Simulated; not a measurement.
# Optical spectrum of TlCl, level by level, part 2 of 2

Settings are changed, step by step, from a base run on TlCl. The cell comes from an older database entry, whose edges can differ from later determinations, mostly by under a per cent.

DFT, PBE, plane-wave PAW, default files, scalar-relativistic, independent-particle optical response without local fields.

So far, electronic dielectric constant ε∞, mean over x, y and z (by symmetry where fewer were run): step 2 (spectrum) 5.88.

The database entry behind the starting cell differs from later determinations by our own check (0.1 to 0.3 % short, probably kX units), so it need not match the best structure at ambient conditions.

In doubt: masses and optical values from hybrid runs of this build are listed as unsure, which bears on optical spectra.

## (6) Spin-orbit coupling

Spin-orbit coupling splits p, d and f bands, most on heavy atoms, and doubles the states to solve for.

This step: DFT, PBE, plane-wave PAW, default files, with spin-orbit coupling, independent-particle optical response without local fields.

The input, input.yaml:

```yaml
crystal:
  lattice:
    - [3.834, 0.0, 0.0]
    - [0.0, 3.834, 0.0]
    - [0.0, 0.0, 3.834]
  atoms:
    - { symbol: Tl, position: [0.0, 0.0, 0.0] }
    - { symbol: Cl, position: [0.5, 0.5, 0.5] }
kpoints:
  mp_grid: { grid: [6, 6, 6] }
scf:
  occupations: { method: fixed }
hamiltonian:
  xc: pbe
  pseudopotentials: { kind: paw_fr }
magnetization:
  noncollinear: true
  spin_orbit: true
output:
  optics:
    e_range: [0, 20]
    de: 0.05
    sigma: 0.15
    nscf_kmesh: { grid: [8, 8, 8] }
    bands: { spectra_wanted_up_to: 20 }
```

On the command line:

```sh
$ dft run input.yaml --threads 4 --pin off --max-ram 8192MiB --backend cpu --events-out ev --progress --plain --runs-dir out
```

Numbers of over 12 decimals in the logs are rounded to 6 here.

Log:

```text
[...]
Crystal: 2 atoms, lattice volume = 56.358 Å³
Basis set: ecut = 420 eV, 1141 PW (Γ)
Bands: 28, of which v1, the nominal top of the filled ones, is band 20 counted from 1 (19 counted from 0)
[...]
k-points: 20 of 216
[...]
SCF 1 converged in 8 iterations: F = -12561.261706 eV  dr2 = 2.75e-12
[...]
SCF converged after 8 iterations
Magnetization: |M| = 0.0000 μB,  M = (+0.0000, +0.0000, +0.0000) μB
[...]
Free energy (F): -12561.261706 eV
[...]
Fermi energy:    5.207652 eV
[...]
(head of the table of spectra)
# eps_inf(xx yy zz) = 6.149211 6.149211 6.149211
# eps_inf_bands = all
# eps_inf_summed_bands(xx yy zz) = 6.078666 6.078666 6.078666
# eps_inf_completed(xx yy zz) = 6.149211 6.149211 6.149211
# k_sum = mesh_cells
# eps2_relative_error = 0.0005
# eps_inf_relative_error = 0.0037
# f_sum_n_eff(xx yy zz) = 16.859740 16.859740 16.859740 of n_electrons = 20.000000
# f_sum_n_eff_momentum_only(xx yy zz) = 14.622653 14.622653 14.622653
# n_bands = 75
# n_bands_set_by = photon_energy
# valid_up_to_ev = 30.728449
# evaluated_top_ev = 49.150000
# all_electron_strengths = true
# band_completion = completed
# lanczos_steps = 7
# wanted_up_to_ev = 20.000000
# change_inside_cells = 0.0006 (estimated)
```

Run time: 33 s. Hardware: 4 threads of Intel Xeon Platinum 8488C (Sapphire Rapids), shared host; peak memory 1.2 GiB; 2.1 min of CPU time.

Read-outs, printed or worked out from the files:

- electronic dielectric constant ε∞, mean over x, y and z (by symmetry where fewer were run): 6.149
- absorption onset, first axis (α over 10⁴ cm⁻¹, or the direct gap if that lies higher): 1.914 eV
- main peak of Im epsilon, first axis: 4.436 eV
- photocurrent from vertical transitions in a film 500 nm thick on a perfect mirror (two passes), AM1.5G, no front reflection, all carriers collected: 15.94 mA/cm²
- least direct gap on the mesh: 1.899 eV
- bands summed: 75
- spectra valid up to: 30.73 eV
- electrons in the f-sum: 16.86

The Im ε has structure finer than the step of the table below, so its rows give means over 1 eV, whole bins alone (the curve runs from 0 to 20 eV). Peaks (eV: height): base run 5.1: 13.9, 10.4: 3.12; spin-orbit coupling 4.5: 12.2, 6.0: 9.22, 7.5: 4.64, 10.4: 3.08.

The runs together. The Im ε by photon energy; means over each step:

```
photon energy (eV)  base run  spin-orbit coupling
                 1         0                    0
                 2     0.281                0.500
                 3      1.47                 2.01
                 4      3.99                 7.42
                 5      11.3                 7.50
                 6      6.96                 7.40
                 7      3.82                 3.52
                 8      3.73                 3.69
                 9      1.43                 1.52
                10      2.50                 2.44
                11      1.85                 1.93
                12      1.10                 1.28
                13      1.77                 1.62
                14      1.84                 1.83
                15      1.37                 1.55
                16      1.19                 1.33
                17      1.14                0.820
                18     0.526                0.710
                19     0.608                0.484
```

ε∞ goes from 5.88 to 6.15, the least direct gap goes from 2.07 to 1.90 eV, the onset goes from 2.09 to 1.91 eV and the main peak, at 5.11 eV before, now lies at 4.44 eV, at 7.4 times the base run's time.

## (7) Cost and result

Times are for 4 threads of Intel Xeon Platinum 8488C (Sapphire Rapids), shared host. The runs compared:

```
no.                                                        run  electronic dielectric constant ε∞, mean over x, y and z (by symmetry where fewer were run)  least direct gap on the mesh (eV)     time  memory (GiB)
  1                                                   spectrum                                                                                       5.875                              2.075    4.5 s          0.61
  2  base functional on a coarse mesh, 6×6×6 (k not converged)                                                                                       5.760                              2.075   0.91 s          0.34
  3                             hybrid HSE06 (k not converged)                                                                                       4.669                              2.833  2.9 min           1.4
  4                                             functional LDA                                                                                       6.276                              1.863    4.5 s          0.61
  5                                        spin-orbit coupling                                                                                       6.149                              1.899     33 s           1.2
```

## (8) Summary of results

```json
{
 "electronic dielectric constant ε∞, mean over x, y and z (by symmetry where fewer were run) (independent particles)": "5.88",
 "absorption onset, first axis (α over 10⁴ cm⁻¹, or the direct gap if that lies higher)": "2.09 eV",
 "main peak of Im epsilon, first axis": "5.11 eV",
 "photocurrent from vertical transitions in a film 500 nm thick on a perfect mirror (two passes), AM1.5G, no front reflection, all carriers collected": "12.1 mA/cm²"
}
```

In words: ε∞ moves most in “hybrid HSE06, against base functional on a coarse mesh, 6×6×6” (-19 %), “functional LDA” (+7 %) and “spin-orbit coupling” (+5 %). Absorption passes 10⁴ cm⁻¹ from the direct gap on, 2.07 eV, inside the visible range. Across the runs of step 7 the electronic dielectric constant ε∞, mean over x, y and z (by symmetry where fewer were run) runs from 4.67 (hybrid HSE06 (k not converged)) to 6.28 (functional LDA), while the wall time spans a factor of 194. Excitons and phonon-assisted transitions are missing, and so are local fields; PBE gaps are as a rule too small, which pulls the onset down and ε∞ up, while the missing spin-orbit coupling works the other way with such heavy atoms. In the base run ε includes the program's bounded estimate of what the bands above those summed add. Spin-orbit coupling is left out of the base run although heavy atoms are present.

[Logs are printed without paths, hosts, clocks, repeated set-up lines and the standing remarks that a program may print on its own settings, such as how far it seeks lower states.]

[Hosts, paths, dates, database ids (printed as entryN), source tags and the programs' standing remarks are cut or masked in the printed files.]
